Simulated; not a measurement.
# SiC (Moissanite 3C, F-43m) under uniaxial strain along [001]

Aim: how do the optical modes of SiC (Moissanite 3C, F-43m) shift and split under this strain?

Calculated with an electronic-structure code; DFT PBE, scalar-relativistic, plane waves, PAW; PAW set soft_1.

## 1. The starting structure

The structure is cubic, space group F-43m (No. 216). The conventional cell has a = 4.358 Å, b = 4.358 Å, c = 4.358 Å, α = 90.00°, β = 90.00°, γ = 90.00°. C has 4 Si at 1.89 Å nearest. Nearest to Si lie 4 C at 1.89 Å. Farther neighbours are not listed.

## 2. Bringing the structure to rest

Harmonic phonons are second derivatives at a point where the forces vanish, and they are wanted at zero stress, so atoms and cell are relaxed first.

input.yaml

```yaml
crystal:
  lattice:
    - [0.0, 2.179, 2.179]
    - [2.179, 0.0, 2.179]
    - [2.179, 2.179, 0.0]
  atoms:
    - { symbol: C, position: [0.75, 0.75, 0.75] }
    - { symbol: Si, position: [0.0, 0.0, 0.0] }
kpoints:
  mp_grid: { grid: [10, 10, 10] }
hamiltonian:
  xc: pbe
  pseudopotentials: { kind: paw, paw: { folder: soft_1 } }
scf:
  occupations: { method: gaussian, width: 0.02 }
output:
  forces: true
  stress: true
  eigenvalues: true
  write_density: true
  write_potential: true
  elf: true
  volumetric_format: npy
relax:
  adjacent_minimum: "off"
  f_tol: 0.005
  max_steps: 80
  cell: { stress_tol: 0.05 }
```

The run is started by

```console
> dft run input.yaml --threads 4 --pin off --max-ram 10240MiB --backend cpu --events-out ev --progress --plain --runs-dir out
```

Numbers of over 12 decimals in the logs are rounded to 6 here.

What it wrote:

```text
Engine: dft, aarch64-unknown-linux-gnu
Pseudopotentials: kind: paw
Pseudopotential: C, paw, valence charge 4, recommended cutoff 420 eV (normal), soft_1/C.paw
Pseudopotential: Si, paw, valence charge 4, recommended cutoff 420 eV (normal), soft_1/Si.paw
Functional definition: PBE
  parameter kappa = 0.804
  parameter beta = 0.066725
  exchange = pbe_x(kappa = kappa, mu = beta*pi^2/3)
  correlation = pbe_c(beta = beta)
Crystal: 2 atoms, lattice volume = 20.692 Å³
Basis set: ecut = 420 eV, 411 PW (Γ), exchange–correlation on 48×48×48 points (8 copies of the dense FFT grid, shifted against one another)
Bands: 8, of which v1, the nominal top of the filled ones, is band 4 counted from 1 (3 counted from 0)
Symmetry: 24 space group operations
Space group: F-43m (ITA 216), of the structure as read, at distance tolerance 2.7e-5 Å
k-points: 47 of 1000 (time reversal used)
Non-local potential: C, projectors of the file, l = 0: 2, l = 1: 2, l = 2: 1
Non-local potential: Si, projectors of the file, l = 0: 2, l = 1: 2, l = 2: 1
PAW form: soft (Blöchl's): semilocal exchange-correlation on the pseudo side does not see the compensation charge
PAW one-centre angular grid: C, 110 points (default); XC on 64 Gauss nodes
PAW one-centre angular grid: Si, 110 points (default); XC on 64 Gauss nodes
Initial density: superposition of atomic densities (chi_scale 0.1, normalization cell, long waves kept (reshape's long-wave potential 0.00 eV rms))
Initial wavefunctions: pseudopotential atomic-orbital guess
Functional: x = pbe(κ = 0.804, μ = 0.219515), c = pbe(β = 0.066725)
SCF iter   1: F=—  HF=-888.656753 eV  |F-HF|=—  |Δ(HF+E_count)|=         —  Δρ=1.38e-1  dr2=4.84e0  ethr=3.10e-3  ⟨swp⟩=6.0  Hψ=3181  notcnv=0
preconditioner: auto → none  [insulator: Δε(μ)=3.270 eV  Ē_g=14.739 eV  σ=0.020 eV  W_gap=1.00  n_scr=0 (ndim 8)  ℏωp=23.1 eV  f_vac=0.000  D(μ)=0.00/eV (n_scr^D=0)  ε∞_Penn≈3.5]
SCF iter   2: F=—  HF=-887.238715 eV  |F-HF|=—  |Δ(HF+E_count)|=    1.42e0  Δρ=4.97e-2  dr2=3.19e-1  ethr=3.10e-3  ⟨swp⟩=3.1  Hψ=1302  notcnv=0
SCF iter   3: F=—  HF=-887.161680 eV  |F-HF|=—  |Δ(HF+E_count)|=   7.70e-2  Δρ=1.98e-2  dr2=4.20e-2  ethr=3.10e-3  ⟨swp⟩=2.3  Hψ=787  notcnv=0
SCF iter   4: F=—  HF=-887.159562 eV  |F-HF|=—  |Δ(HF+E_count)|=   2.12e-3  Δρ=1.40e-3  dr2=2.74e-4  ethr=5.25e-4  ⟨swp⟩=2.0  Hψ=564  notcnv=0
SCF iter   5: F=—  HF=-887.159681 eV  |F-HF|=—  |Δ(HF+E_count)|=   1.19e-4  Δρ=2.22e-4  dr2=3.36e-6  ethr=3.43e-6  ⟨swp⟩=2.4  Hψ=574  notcnv=0
SCF iter   6: F=—  HF=-887.159693 eV  |F-HF|=—  |Δ(HF+E_count)|=   1.25e-5  Δρ=5.46e-5  dr2=3.03e-7  ethr=1.25e-9  ⟨swp⟩=11.0  Hψ=2931  notcnv=0
SCF iter   7: F=-887.159693 eV  HF=-887.159693 eV  |F-HF|=7.30e-10  |Δ(HF+E_count)|=   8.11e-8  Δρ=6.55e-6  dr2=4.29e-9  ethr=1.25e-9  ⟨swp⟩=7.5  Hψ=1734  notcnv=0
SCF 1 converged in 7 iterations: F = -887.159693 eV  dr2 = 4.29e-9
  greatest PAW one-centre occupation: 0.647 electrons in one spin orbital (limit 2), on the C atom at site 0 (counted from 0), in its partial waves of l = 0
relax step   1: F+E_penalty+E_count = -887.15969326 eV  Δ(F+E_penalty+E_count) = +0.000e0 eV  max|allowed force component| = 3.146e-16 eV/Å  Δτ_max = 0.0000 Å  P = +3.272 GPa  Ω = 20.692 Å³  (7 SCF iters, dr2 threshold 1.00e-7 eV, accepted)
Crystal: 2 atoms, lattice volume = 20.854 Å³
Initial density: handed on by an earlier stage of this run
Initial wavefunctions: those handed on with the density
iter 1 solved again at ethr=1.21e-5 eV; its pass at ethr=3.10e-3 eV (dr2=9.65e-4 eV) is discarded
SCF iter   1: F=—  HF=-887.162253 eV  |F-HF|=—  |Δ(HF+E_count)|=         —  Δρ=1.89e-3  dr2=9.40e-4  ethr=1.21e-5  ⟨swp⟩=1.1  Hψ=3250  notcnv=0
preconditioner: auto → none  [insulator: Δε(μ)=1.343 eV  Ē_g=13.967 eV  σ=0.020 eV  W_gap=1.00  n_scr=0 (ndim 8)  ℏωp=23.0 eV  f_vac=0.000  D(μ)=0.00/eV (n_scr^D=0)  ε∞_Penn≈3.7]
SCF iter   2: F=—  HF=-887.161973 eV  |F-HF|=—  |Δ(HF+E_count)|=   2.80e-4  Δρ=5.00e-4  dr2=4.32e-5  ethr=1.17e-5  ⟨swp⟩=2.4  Hψ=721  notcnv=0
SCF iter   3: F=—  HF=-887.161968 eV  |F-HF|=—  |Δ(HF+E_count)|=   4.35e-6  Δρ=1.53e-4  dr2=4.21e-6  ethr=5.40e-7  ⟨swp⟩=2.6  Hψ=547  notcnv=0
SCF iter   4: F=-887.161968 eV  HF=-887.161968 eV  |F-HF|=2.44e-8  |Δ(HF+E_count)|=   4.93e-7  Δρ=1.81e-5  dr2=4.81e-8  ethr=2.50e-9  ⟨swp⟩=6.2  Hψ=2073  notcnv=0
SCF 2 converged in 4 iterations: F = -887.161968 eV  dr2 = 4.81e-8
  greatest PAW one-centre occupation: 0.646 electrons in one spin orbital (limit 2), on the C atom at site 0 (counted from 0), in its partial waves of l = 0
relax step   2: F+E_penalty+E_count = -887.16196797 eV  Δ(F+E_penalty+E_count) = -2.275e-3 eV  max|allowed force component| = 5.551e-17 eV/Å  Δτ_max = 0.0000 Å  P = +1.525 GPa  Ω = 20.854 Å³  energy of the carried Pulay correction = -1.437e-4 eV  (4 SCF iters, dr2 threshold 2.00e-7 eV, accepted)
Crystal: 2 atoms, lattice volume = 20.997 Å³
iter 1 solved again at ethr=9.33e-6 eV; its pass at ethr=3.10e-3 eV (dr2=7.47e-4 eV) is discarded
SCF iter   1: F=—  HF=-887.162752 eV  |F-HF|=—  |Δ(HF+E_count)|=         —  Δρ=1.65e-3  dr2=7.28e-4  ethr=9.33e-6  ⟨swp⟩=1.0  Hψ=3260  notcnv=0
preconditioner: auto → none  [insulator: Δε(μ)=1.353 eV  Ē_g=13.905 eV  σ=0.020 eV  W_gap=1.00  n_scr=0 (ndim 8)  ℏωp=22.9 eV  f_vac=0.000  D(μ)=0.00/eV (n_scr^D=0)  ε∞_Penn≈3.7]
SCF iter   2: F=—  HF=-887.162538 eV  |F-HF|=—  |Δ(HF+E_count)|=   2.14e-4  Δρ=4.49e-4  dr2=3.50e-5  ethr=9.09e-6  ⟨swp⟩=2.4  Hψ=715  notcnv=0
SCF iter   3: F=—  HF=-887.162535 eV  |F-HF|=—  |Δ(HF+E_count)|=   2.63e-6  Δρ=1.39e-4  dr2=3.51e-6  ethr=4.38e-7  ⟨swp⟩=2.6  Hψ=549  notcnv=0
SCF iter   4: F=-887.162535 eV  HF=-887.162535 eV  |F-HF|=2.34e-8  |Δ(HF+E_count)|=   3.00e-7  Δρ=1.70e-5  dr2=4.26e-8  ethr=2.50e-9  ⟨swp⟩=6.2  Hψ=2084  notcnv=0
SCF 3 converged in 4 iterations: F = -887.162535 eV  dr2 = 4.26e-8
  greatest PAW one-centre occupation: 0.645 electrons in one spin orbital (limit 2), on the C atom at site 0 (counted from 0), in its partial waves of l = 0
relax step   3: F+E_penalty+E_count = -887.16253503 eV  Δ(F+E_penalty+E_count) = -5.671e-4 eV  max|allowed force component| = 1.295e-16 eV/Å  Δτ_max = 0.0000 Å  P = +0.031 GPa  Ω = 20.997 Å³  energy of the carried Pulay correction = -2.702e-4 eV  (4 SCF iters, dr2 threshold 2.00e-7 eV, accepted)
[...]
relax step   4: F+E_penalty+E_count = -887.16283285 eV  Δ(F+E_penalty+E_count) = -2.978e-4 eV  max|allowed force component| = 1.804e-16 eV/Å  Δτ_max = 0.0000 Å  P = +0.055 GPa  Ω = 20.997 Å³  stress off target by 5.52e-2 GPa  SCF on the basis re-selected at this cell (its energy is not comparable with the rows above)  (5 SCF iters)
[...]
relax step   5: F+E_penalty+E_count = -887.16282910 eV  Δ(F+E_penalty+E_count) = +3.753e-6 eV  max|allowed force component| = 1.180e-16 eV/Å  Δτ_max = 0.0000 Å  P = +0.001 GPa  Ω = 21.003 Å³  energy of the carried Pulay correction = -4.688e-6 eV  (3 SCF iters, dr2 threshold 7.63e-9 eV, accepted)
iter 1 solved again at ethr=5.83e-8 eV; its pass at ethr=3.10e-3 eV (dr2=4.66e-6 eV) is discarded
SCF iter   1: F=—  HF=-887.162829 eV  |F-HF|=—  |Δ(HF+E_count)|=         —  Δρ=5.33e-6  dr2=4.74e-9  ethr=5.83e-8  ⟨swp⟩=3.1  Hψ=4416  notcnv=0
SCF iter   2: F=—  HF=-887.162838 eV  |F-HF|=—  |Δ(HF+E_count)|=   8.11e-6  Δρ=2.76e-6  dr2=1.09e-9  ethr=5.93e-11  ⟨swp⟩=2.1  Hψ=559  notcnv=0
SCF iter   3: F=—  HF=-887.162838 eV  |F-HF|=—  |Δ(HF+E_count)|=  1.70e-10  Δρ=1.39e-6  dr2=4.89e-10  ethr=1.36e-11  ⟨swp⟩=2.1  Hψ=532  notcnv=0
SCF iter   4: F=-887.162838 eV  HF=-887.162838 eV  |F-HF|=7.96e-12  |Δ(HF+E_count)|=  1.45e-10  Δρ=2.77e-7  dr2=1.53e-11  ethr=1.00e-12  ⟨swp⟩=4.2  Hψ=1677  notcnv=0
SCF 6 converged in 4 iterations: F = -887.162838 eV  dr2 = 1.53e-11
relax step   6: F+E_penalty+E_count = -887.16283760 eV  Δ(F+E_penalty+E_count) = -8.501e-6 eV  max|allowed force component| = 8.789e-17 eV/Å  Δτ_max = 0.0000 Å  P = +0.001 GPa  Ω = 21.003 Å³  stress off target by 1.14e-3 GPa  SCF on the basis re-selected at this cell (its energy is not comparable with the rows above)  (4 SCF iters)
basis re-selected at this cell: Δ(F+E_penalty+E_count) = -8.501e-6 eV, ΔP = +0.000 GPa vs the last step (what re-selecting the basis moved, of the pressure what is left beyond the Pulay correction that the steps carried, after the strain that the cell walked since its last selection, with what the two solves' SCF thresholds leave and, on support functions, any second-order correction that the steps lacked; it is no m [...]
SCF converged after 4 iterations
Free energy (F): -887.162838 eV
Harris-Foulkes:  -887.162838 eV  (|F-HF|=7.96e-12)
Internal energy: -887.162838 eV  (E = F + TS)
E sigma→0 (E₀):  -887.162838 eV
Fermi energy:    9.981344 eV
--- Per-component energies (eV) ---
  E_band       = 27.497606
  E_kinetic    = 132.563045
  E_local      = -96.369043  (includes V_loc(G=0)·N_el)
  E_nonlocal   = 45.009399
  E_hartree    = 31.978308
  E_xc         = -105.399903
  E_vxc        = -108.346402  (∫ρ·V_xc dr)
  E_paw        = -611.572753  (= ΣΔE_a)
  E_vpaw       = -9.316084  (= ΣTr[D̂ρ^β])
  E_aug_tail   = 0.000052  (compensation charges beyond the density's cutoff)
  E_ewald      = -283.371943
  E_smearing   = -0.000000  (= −TS)
  E_closure    = 0.000000  (closes the sum)
  Σ components = -887.162838   (vs F -887.162838, Δ=0.00e0)
--- Forces (eV/Å), atoms counted from 1 ---
  atom   1  C     -0.00000000    -0.00000000    -0.00000000
  atom   2  Si    -0.00000000     0.00000000     0.00000000
  max |Σ_I F_I| component: 1.11e-16 eV/Å
--- Stress (GPa, compression-positive) ---
        0.001139      -0.000000       0.000000
        0.000000       0.001139       0.000000
       -0.000000       0.000000       0.001139
  P = ⅓ Tr σ = 0.0011 GPa (0.011 kbar)
--- Band table (eV; the first three rows and the last of 47) ---
  k-point 0: bands = ["-5.9964", "9.2947", "9.2947", "9.2947", "15.3264", "16.4980", "16.4980", "16.4980"]
  k-point 1: bands = ["-5.8034", "8.2871", "9.1611", "9.1611", "15.6157", "16.7384", "16.7384", "16.7471"]
  k-point 2: bands = ["-5.2332", "6.1807", "8.8547", "8.8547", "15.3547", "17.1000", "17.1000", "17.9233"]
  k-point 46: bands = ["-0.8480", "2.1822", "4.5583", "4.7739", "13.9591", "17.2504", "19.1903", "20.3615"]
--- Relaxed structure (4 steps of the walk, 4 accepted, 2 SCFs on fresh bases) ---
  F+E_penalty+E_count = -887.16283760 eV   max|allowed force component| = 8.789e-17 eV/Å   (the final SCF, on the basis selected at the relaxed cell)
  cell:  # Å, volume = 21.0028 Å³
    - [0, 2.189856, 2.189856]
    - [2.189856, 0, 2.189856]
    - [2.189856, 2.189856, 0]
  atoms:
    - { symbol: C, position: [0.75, 0.75, 0.75] }
    - { symbol: Si, position: [0, 0, 0] }
```

Run time: 1.9 s. Hardware: 4 threads of Arm Neoverse V2, shared host; peak memory 0.28 GiB; 6.4 s of CPU time.

Relaxation path:

```tsv
step	energy less that of the first step (eV)	largest force component (eV/Å)	pressure (GPa)	volume (Å³)
1	0.0000	0.0000	3.27	20.69
2	-0.0023	0.0000	1.53	20.85
3	-0.0028	0.0000	0.03	21.00
4*	-0.0031	0.0000	0.06	21.00
5	-0.0031	0.0000	0.00	21.00
6*	-0.0031	0.0000	0.00	21.00
```

Relaxation steps marked * repeat the geometry before them on a plane-wave basis chosen anew for their cell, so energy and pressure can jump there.

The run keeps the 24 symmetry operations that it works with, so distortions that break them were not tested.

```tsv
conventional cell, symmetrised	before	after	change
a (Å)	4.358	4.380	+0.5 %
b (Å)	4.358	4.380	+0.5 %
c (Å)	4.358	4.380	+0.5 %
volume (Å³/atom)	10.35	10.50	+1.5 %
```

Final coordinates:

```
C Si
1.0
     0.00000    2.18986    2.18986
     2.18986    0.00000    2.18986
     2.18986    2.18986    0.00000
C Si
1 1
Cartesian
  3.2848 3.2848 3.2848
  0.0000 0.0000 0.0000
```

Numbers from this step:

| Property | Result |
| --- | --- |
| pressure | 0.001139 GPa |
| gap on the k-mesh | 1.373 eV |
| volume per atom | 10.50 Å³ |

Electrostatic potential energy in the ac plane of a cell with a along [110], b along [-110] and c along [001] of the cube at fractional y = 0.000, with atoms of C and Si within 0.2 Å of it. With pseudopotentials it is smooth inside the atoms' cores, unlike the true potential.

Ten even steps from '0' (-41 eV) to '9' (13 eV), each cell a mean:
```
53699863544899844
35899985346899864
78999998788999988
99999999999999999
99999999999999999
99999999999999999
99988899999988999
99842589999733799
99710179998400489
67720277667500576
34775773335766753
73689853753799735
```
Columns run along a (6.2 Å; values clipped at the 3rd and 97th percentile), rows up along c (4.4 Å), edges of the conventional cell, whose origin can differ from the input's. Atoms in or near the plane, at fractional coordinates: C at (0.75, 0.25), C at (0.25, 0.25), Si at (0.50, 0.00), Si at (0.00, 0.00).

Valence density in the ac plane of a cell with a along [110], b along [-110] and c along [001] of the cube at fractional y = 0.000, with atoms of C and Si within 0.2 Å of it. It is the smooth field of the valence electrons, not physical close to the nuclei.

Values in e/Å³, 7 rows by 16 columns, each cell a mean:
```
0.2 0.3 0.2 0.2 0.2 0.2 0.3 0.2 0.2 0.3 0.2 0.2 0.2 0.2 0.3 0.2
0.3 0.2 0.1 0.1 0.1 0.1 0.2 0.2 0.3 0.2 0.1 0.1 0.1 0.1 0.2 0.2
0.1 0.1 0.1 0.1 0.1 0.1 0.1 0.1 0.1 0.1 0.1 0.1 0.1 0.1 0.1 0.1
0.1 0.1 0.2 0.4 0.5 0.3 0.1 0.1 0.1 0.1 0.2 0.4 0.5 0.3 0.1 0.1
0.1 0.3 0.7 1.3 1.5 1.0 0.4 0.2 0.1 0.3 0.7 1.3 1.5 1.0 0.4 0.2
0.3 0.6 1.1 1.6 1.6 1.4 0.8 0.4 0.3 0.6 1.1 1.6 1.6 1.4 0.8 0.4
0.2 0.4 0.6 0.7 0.7 0.7 0.5 0.3 0.2 0.4 0.6 0.7 0.7 0.7 0.5 0.3
```
Columns run along a (6.2 Å), rows up along c (4.4 Å), edges of the conventional cell, whose origin can differ from the input's. Atoms in or near the plane, at fractional coordinates: C at (0.75, 0.25), C at (0.25, 0.25), Si at (0.50, 0.00), Si at (0.00, 0.00).

ELF in the ac plane of a cell with a along [110], b along [-110] and c along [001] of the cube at fractional y = 0.000, with atoms of C and Si within 0.2 Å of it. It is the smooth field of the valence electrons, not physical close to the nuclei.

Values, 7 rows by 16 columns, each cell a mean:
```
0.30 0.26 0.33 0.29 0.26 0.33 0.29 0.27 0.30 0.26 0.33 0.29 0.26 0.33 0.29 0.27
0.34 0.28 0.15 0.06 0.05 0.11 0.23 0.32 0.34 0.28 0.15 0.06 0.05 0.11 0.23 0.32
0.09 0.07 0.08 0.14 0.15 0.10 0.07 0.08 0.09 0.07 0.08 0.14 0.15 0.10 0.07 0.08
0.03 0.11 0.35 0.59 0.63 0.47 0.20 0.05 0.03 0.11 0.35 0.59 0.63 0.47 0.20 0.05
0.18 0.44 0.65 0.53 0.46 0.64 0.56 0.27 0.18 0.44 0.65 0.53 0.46 0.64 0.56 0.27
0.44 0.78 0.84 0.50 0.34 0.75 0.85 0.59 0.44 0.78 0.84 0.50 0.34 0.75 0.85 0.59
0.35 0.58 0.82 0.77 0.73 0.82 0.72 0.41 0.35 0.58 0.82 0.77 0.73 0.82 0.72 0.41
```
Columns run along a (6.2 Å), rows up along c (4.4 Å), edges of the conventional cell, whose origin can differ from the input's. Atoms in or near the plane, at fractional coordinates: C at (0.75, 0.25), C at (0.25, 0.25), Si at (0.50, 0.00), Si at (0.00, 0.00).

In this step the volume went from 10.35 to 10.50 Å³/atom.

## 3. Tight relaxation

Phonons need small forces and stress, so the relaxation is finished with tight tolerances on 12×12×12 k points.

input.yaml

```yaml
crystal:
  lattice:
    - [0.0, 2.1898563756, 2.1898563756]
    - [2.1898563756, 0.0, 2.1898563756]
    - [2.1898563756, 2.1898563756, 0.0]
  atoms:
    - { symbol: C, position: [0.75, 0.75, 0.75] }
    - { symbol: Si, position: [0.0, 0.0, 0.0] }
kpoints:
  mp_grid: { grid: [12, 12, 12] }
hamiltonian:
  xc: pbe
  pseudopotentials: { kind: paw, paw: { folder: soft_1 } }
scf:
  occupations: { method: fixed }
output:
  forces: true
  stress: true
  eigenvalues: true
relax:
  adjacent_minimum: "off"
  f_tol: 0.001
  max_steps: 60
  cell: { stress_tol: 0.01 }
```

What it wrote:

```text
[...]
Crystal: 2 atoms, lattice volume = 21.003 Å³
Basis set: ecut = 420 eV, 411 PW (Γ), exchange–correlation on 48×48×48 points (8 copies of the dense FFT grid, shifted against one another)
Bands: 8, of which v1, the nominal top of the filled ones, is band 4 counted from 1 (3 counted from 0)
Symmetry: 24 space group operations
[...]
k-points: 72 of 1728 (time reversal used)
[...]
P = ⅓ Tr σ = -0.0002 GPa (-0.002 kbar)
--- Band table (eV; the first three rows and the last of 72) ---
[...]
--- Relaxed structure (1 steps of the walk, 1 accepted, 1 SCFs on fresh bases) ---
[...]
cell:  # Å, volume = 21.0028 Å³
    - [0.0, 2.1898563756, 2.1898563756]
    - [2.1898563756, 0.0, 2.1898563756]
    - [2.1898563756, 2.1898563756, 0.0]
  atoms:
    - { symbol: C, position: [0.75, 0.75, 0.75] }
    - { symbol: Si, position: [0.0, 0.0, 0.0] }
[key lines of the parts left out:]
SCF converged after 5 iterations
Free energy (F): -887.162946 eV
Fermi energy:    9.294494 eV
```

Elapsed: 0.94 s, on 4 threads; peak memory 0.28 GiB.

Little changed from the start: no atom moved by 0.005 Å and no cell edge by 0.1 %.

This step gave:

```
pressure          : -1.62e-4 GPa
gap on the k-mesh : 1.374 eV
```

The forces vanish by symmetry and the pressure is 0.000 GPa, within the tolerances set. The cell now holds 10.50 Å³/atom.

(Continued in part 2 of 3.)

[Logs are printed without paths, hosts, clocks, repeated set-up lines and the standing remarks that a program may print on its own settings, such as how far it seeks lower states.]

[Hosts, paths, dates, database ids (printed as entryN), source tags and the programs' standing remarks are cut or masked in the printed files.]
